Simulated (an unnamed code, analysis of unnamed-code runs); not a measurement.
# Charge state 0 of V_O (F centre) in MgO (Fm-3m), part 2 of 2

How does the lattice of MgO (Fm-3m) respond to V_O (F centre) at charge 0, and which states lie at the filling edge? The model is a cell of 64 host atoms with 1 O taken out.

unnamed code; plane-wave PAW DFT, LDA; relaxation and single points of a defect supercell.

So far: The starting structure; Relaxation, LDA.

### Step 3. Single point on the relaxed structure

Level of this step: plane-wave PAW DFT, LDA; single point of a neutral defect supercell on the structure relaxed with LDA (unnamed code).

This run also reports how far each state near the gap is spread.

The input, q0.point/input.yaml:

```yaml
crystal:
  checkpoint: "../q0.relax_smeared.run"
  host: checkpoint
basis:
  ecutwfc: 420
  xc_grid: 2
hamiltonian:
  xc: lda
kpoints:
  mp_grid: { grid: [1, 1, 1] }
scf:
  occupations: { method: fermi_dirac, width: 0.01 }
  max_iter: 80
output:
  forces: true
  eigenvalues: true
  charged_corrections:
    epsilon: 3.25
    static_epsilon: 10.37
    defect_position: [0.25, 0.5, 0.5]
  eigenstates: { localisation: true }
  populations: true
  band_densities: [{ bands: [v1, v1] }, { bands: [c1, c1] }]
  write_density: true
  write_potential: true
  volumetric_format: npy
checkpoint:
  write: "../q0.point.run"
  compress: false
  write_wavefunctions: false
  write_every: 100000
```

On the command line:

```console
$ dft run input.yaml --threads 4 --pin off --max-ram 7536MiB --backend cpu --events-out ev --progress --plain --runs-dir out
```

Numbers of over 12 decimals in the logs are rounded to 6 here.

Output:

```text
[...]
Warning: the atoms were moved onto the symmetric positions of the space group found under crystal.symmetry.tolerance 1.0e-5 (fractional; [...]
crystal.checkpoint: the structure is that of <dir>, a `relax` run, at its step 5: its result, under lda at a charge of 0 e; 63 atoms read, 0 with a starting moment; no density is read with it (checkpoint.read); crystal.structure_sha256 for this input is
[...]
Crystal: 63 atoms, lattice volume = 575.587 Å³
Basis set: ecut = 420 eV, 11123 PW (Γ), exchange–correlation on 120×120×120 points (8 copies of the dense FFT grid, shifted against one another)
Bands: 316, of which v1, the nominal top of the filled ones, is band 253 counted from 1 (252 counted from 0)
Symmetry: 48 space group operations
[...]
k-points: 1
[...]
SCF iter   1: F=—  HF=-78162.602760 eV  |F-HF|=—  |Δ(HF+E_count)|=         —  Δρ=1.75e-2  dr2=1.36e0  ethr=1.77e-3  ⟨swp⟩=6.0  Hψ=1203  notcnv=0  defer=5
[...]
SCF iter   8: F=-78162.065562 eV  HF=-78162.065562 eV  |F-HF|=3.84e-8  |Δ(HF+E_count)|=   4.67e-8  Δρ=3.58e-6  dr2=4.93e-8  ethr=1.98e-11  ⟨swp⟩=15.0  Hψ=2439  notcnv=0
SCF 1 converged in 8 iterations: F = -78162.065562 eV  dr2 = 4.93e-8
[...]
SCF converged after 8 iterations
Free energy (F): -78162.065562 eV
[...]
Internal energy: -78162.065562 eV  (E = F + TS)
E sigma→0 (E₀):  -78162.065562 eV
Fermi energy:    12.093795 eV
[...]
--- Forces (eV/Å), atoms counted from 1 ---
  atom   1  Mg     0.00017152     0.00000000    -0.00000000
  atom   2  Mg    -0.00003779    -0.00003779    -0.00003779
  [... 9 atoms left out ...]
  atom  12  Mg    -0.00000000     0.00147225     0.00000000
  [... 3 atoms left out ...]
  atom  16  O     -0.00000000    -0.00093512     0.00093512
  [... 2 atoms left out ...]
  atom  19  Mg    -0.00000000     0.00000000     0.00147225
  [... 5 atoms left out ...]
  atom  25  Mg     0.00147225     0.00000000     0.00000000
  [... 1 atom left out ...]
  atom  27  Mg    -0.00000000    -0.00000000    -0.00147225
  atom  28  Mg    -0.00000000    -0.00147225    -0.00000000
  [... 16 atoms left out ...]
  atom  45  O      0.00093512    -0.00093512     0.00000000
  [... 6 atoms left out ...]
  atom  52  O      0.00093512    -0.00000000    -0.00093512
  [... 3 atoms left out ...]
  atom  56  Mg    -0.00147225    -0.00000000    -0.00000000
  [... 3 atoms left out ...]
  atom  60  O      0.00093512    -0.00000000     0.00093512
  [... 3 atoms left out ...]
  max |Σ_I F_I| component: 1.08e-18 eV/Å
--- Band table (eV) ---
[...]
--- Löwdin populations: 63 sites ---
  site symbol       q [e]
     0     Mg      8.4764
     1     Mg      8.4717
  [... 9 atoms left out ...]
    11     Mg      8.6102
  [... 3 atoms left out ...]
    15      O      7.3863
  [... 2 atoms left out ...]
    18     Mg      8.6102
  [... 5 atoms left out ...]
    24     Mg      8.6102
  [... 1 atom left out ...]
    26     Mg      8.6102
    27     Mg      8.6102
  [... 16 atoms left out ...]
    44      O      7.3863
  [... 6 atoms left out ...]
    51      O      7.3863
  [... 3 atoms left out ...]
    55     Mg      8.6102
  [... 3 atoms left out ...]
    59      O      7.3863
  [... 3 atoms left out ...]
  spilling = 0.010221 (of n_electrons = 506.000000)
--- Band densities, each state counted as filled ---
  window                                       electrons  max residual (eV)  cut levels
  bands: [v1, v1]                               2.000000            7.0e-10           0
  bands: [c1, c1]                               2.000000             1.3e-4           0
```

Elapsed: 3.4 s, on 4 threads of Intel Xeon Platinum 8488C (Sapphire Rapids), shared host; peak memory 0.84 GiB.

Reading the cycles: dr2 is the Hartree energy of the density residual (eV), the measure of convergence; HF is the Harris–Foulkes estimate of the energy, which meets the free energy F at convergence.

From eigenstates.tsv, first k-point; energies on the run's zero. The participation number counts the atoms that a state is spread over, of 63; bands count from 0.

| spin | band | energy (eV) | occupation | participation | largest share on | share |
| --- | --- | --- | --- | --- | --- | --- |
| both | 247 | 7.424 | 2.00 | 18.0 | O39 | 0.09 |
| both | 248 | 7.424 | 2.00 | 21.3 | O5 | 0.07 |
| both | 249 | 8.062 | 2.00 | 33.6 | O54 | 0.04 |
| both | 250 | 8.062 | 2.00 | 33.5 | O7 | 0.04 |
| both | 251 | 8.062 | 2.00 | 33.6 | O46 | 0.04 |
| both | 252 | 10.566 | 2.00 | 13.4 | Mg12 | 0.11 |
| both | 253 | 13.621 | 0.00 | 61.7 | O38 | 0.02 |
| both | 254 | 15.120 | 0.00 | 13.1 | Mg19 | 0.17 |
| both | 255 | 15.120 | 0.00 | 15.4 | Mg12 | 0.13 |
| both | 256 | 15.120 | 0.00 | 15.4 | Mg25 | 0.13 |
| both | 257 | 16.116 | 0.00 | 57.1 | O39 | 0.02 |

Under LDA at the zone centre alone, the highest filled state is spread over 13 of 63 atoms, and the lowest empty one, 3.06 eV above it, is spread over 62 of 63 atoms.

Löwdin populations of the atoms near the centre, and their excess over far atoms of the same element, which can also hold differences between inequivalent host sites (the log counts sites from 0):

| atom | distance from the centre (Å) | electrons | excess |
| --- | --- | --- | --- |
| Mg56 | 2.09 | 8.610 | 0.137 |
| Mg12 | 2.10 | 8.610 | 0.137 |
| Mg27 | 2.10 | 8.610 | 0.137 |
| Mg19 | 2.10 | 8.610 | 0.137 |
| Mg28 | 2.10 | 8.610 | 0.137 |
| Mg25 | 2.11 | 8.610 | 0.137 |
| O45 | 2.94 | 7.386 | 0.007 |
| O60 | 2.94 | 7.386 | 0.007 |

Smooth density of the highest filled band in the ac plane at fractional y = 0.500, through the centre, with atoms of Mg and O within 0.45 Å of it.

Ten even steps from '_' (0.00 Å⁻³) to '@' (0.14 Å⁻³), each cell a mean:
```
______________________________________________
______________________________________________
______________________________________________
______________________________________________
________________________::__________________::
++--________________--++..__________________..
++::________________::++..____________________
______..::----::..____________________________
____..--++****++--..__________________________
____--++##%%%%##++--..________________________
__..==##%%@@@@%%##==..________________________
____==##@@@@@@@@##==____..__________________..
__..--**%%@@@@%%**--..________________________
____::==**####**==::__________________________
______::==++++==::____________________________
::..____........____..::______________________
##==________________==##______________________
....______....______....::__________________::
________________________..__________________..
______________________________________________
______________________________________________
______________________________________________
______________________________________________
```
Columns run along a (8.3 Å), rows up along c (8.3 Å). Atoms in or near the plane, at fractional coordinates: Mg at (0.00, 0.00), Mg at (0.25, 0.25), O at (0.00, 0.25), O at (0.25, 0.00), Mg at (0.00, 0.50), Mg at (0.25, 0.75), O at (0.00, 0.75), Mg at (0.50, 0.00), Mg at (0.75, 0.25), O at (0.50, 0.25), O at (0.75, 0.00), Mg at (0.50, 0.50), Mg at (0.75, 0.75), O at (0.50, 0.75) and more.

Smooth density of the lowest empty band in the ac plane at fractional y = 0.500, through the centre, with atoms of Mg and O within 0.45 Å of it.

Ten steps, logarithmic in the rise over the least value, from '_' (-0.002 Å⁻³) to '@' (0.070 Å⁻³), each cell a mean:
```
======--++%%%%++--======--------**##**--------
--======--++++--======------------==----------
--========----========--::------------------::
++--======----======--++++------------------++
%%==--============--==%%@@**------==------**@@
##--------====--------##@@**----==++==----**@@
::::::::--____--::::::::++----==========----++
::::::--========--::::::----==============----
--::--==++****++==--::--========------========
----==++**####**++==----======--==++==--======
--::++**########**++::--====----##%%##----====
--..++**########**++..--++==--==%%@@%%==----++
----==****####****==------====--++##++--====--
--::==++********++==::--========------========
--::--==++++++++==--::----==================--
::::::------------::::::----==============----
++::::----::::----::::++##++----======----++##
%%==------==++------==%%@@**------==------**@@
##----============----####++--------------==##
----======----======--------------------------
--======--------======------------------------
--====--==####==--====----------++**++--------
++====--**@@@@**--====++==------**%%**------==
```
Columns run along a (8.3 Å), rows up along c (8.3 Å). Atoms in or near the plane, at fractional coordinates: Mg at (0.00, 0.00), Mg at (0.25, 0.25), O at (0.00, 0.25), O at (0.25, 0.00), Mg at (0.00, 0.50), Mg at (0.25, 0.75), O at (0.00, 0.75), Mg at (0.50, 0.00), Mg at (0.75, 0.25), O at (0.50, 0.25), O at (0.75, 0.00), Mg at (0.50, 0.50), Mg at (0.75, 0.75), O at (0.50, 0.75) and more.

Electrostatic potential energy in the ac plane at fractional y = 0.500, through the centre, with atoms of Mg and O within 0.45 Å of it. With pseudopotentials it is smooth inside the atoms' cores, unlike the true potential.

Values in eV, 12 rows by 16 columns, each cell a mean:
```
-36  -3   9 -12 -19   5   4 -25 -36  -4   9 -12 -19   5   4 -26
  5  10  10   4   2   8  10   7   5  10  10   5   3   8  10   7
-32   0   2 -42 -55  -9   7 -22 -33   0   2 -41 -54  -9   6 -23
-20   5   5 -25 -35  -3   9 -11 -20   4   5 -26 -37  -3   8 -12
  2   8  11  10   9  11  10   5   2   8  10   7   5  10   9   4
-51  -8  11  13  13  12   3 -38 -52 -11   7 -23 -32   0   1 -41
-35  -3  11  13  13  12   5 -24 -37  -5   9 -12 -19   4   4 -27
  5  10  10   6   4   9  11   7   5  10  10   5   3   8  10   7
-32   0   2 -39 -52  -8   7 -22 -32   0   2 -40 -53  -9   6 -22
-20   4   4 -28 -39  -4   8 -12 -20   4   4 -27 -38  -4   8 -12
  2   8  10   6   5  10  10   4   2   8  10   7   5  10  10   4
-51  -9   7 -23 -32   0   2 -39 -52 -10   7 -23 -32   0   2 -39
```
Columns run along a (8.3 Å; values clipped at the 3rd and 97th percentile), rows up along c (8.3 Å). Atoms in or near the plane, at fractional coordinates: Mg at (0.00, 0.00), Mg at (0.25, 0.25), O at (0.00, 0.25), O at (0.25, 0.00), Mg at (0.00, 0.50), Mg at (0.25, 0.75), O at (0.00, 0.75), Mg at (0.50, 0.00), Mg at (0.75, 0.25), O at (0.50, 0.25), O at (0.75, 0.00), Mg at (0.50, 0.50), Mg at (0.75, 0.75), O at (0.50, 0.75) and more.

From the caveats of place-levels on the LDA run of this state at the zone centre alone, each cut to its opening words:

- charge 0: its only k-point is the zone centre, where a defect's energies can be off by tenths of an eV or more

### Step 4. What came out

| Property | Result |
| --- | --- |
| charge | 0 |
| total moment | none, the run has no spin polarisation |
| energy gained in the first finished relaxation of this state as set up | 1.04 eV, from the randomly displaced start |
| largest displacement from the ideal sites | 0.02 Å |
| atoms nearest to the centre | Mg 2.09, Mg 2.10, Mg 2.10, Mg 2.10, Mg 2.10, Mg 2.11 Å |
| highest filled state at the first k-point | spread over 13 of 63 atoms |
| lowest empty state at the first k-point | 3.06 eV above it, spread over 62 of 63 atoms |

In words: At charge 0 the cell relaxes by 1.04 eV from its start (a figure that depends in part on that start) in its first finished relaxation; after the last one (LDA) atoms stand up to 0.02 Å from the ideal sites; at the first k-point the highest filled state is spread over 13 of 63 atoms and the lowest empty one lies 3.06 eV above it. place-levels (LDA) holds charge 0 at 0 μB, and puts (+1/0) at 2.39 eV above the valence top, with a gap of 5.02 eV. The energy fell by 1.042 eV from the randomly displaced start; against the sites as typed, Mg27 ends farthest off, by 0.02 Å, once the mean shift is taken out. Keep in mind: sampling at the zone centre alone can move energies of charged and open-shell states by tenths of an eV or more in cells of this size; the images are only 8.3 Å apart; LDA makes the gap too small and tends to spread out bound carriers.

[Logs are printed without paths, hosts, clocks, repeated set-up lines and the standing remarks that a program may print on its own settings, such as how far it seeks lower states.]

[Hosts, paths, dates, database ids (printed as entryN), source tags and the programs' standing remarks are cut or masked in the printed files.]

[A defect's name tells the site on which it was built; relaxed atoms can leave that site.]

[For some hosts the program warned that the k-mesh of the response run may be too coarse for force constants and the static dielectric constant; such warnings are not shown here.]
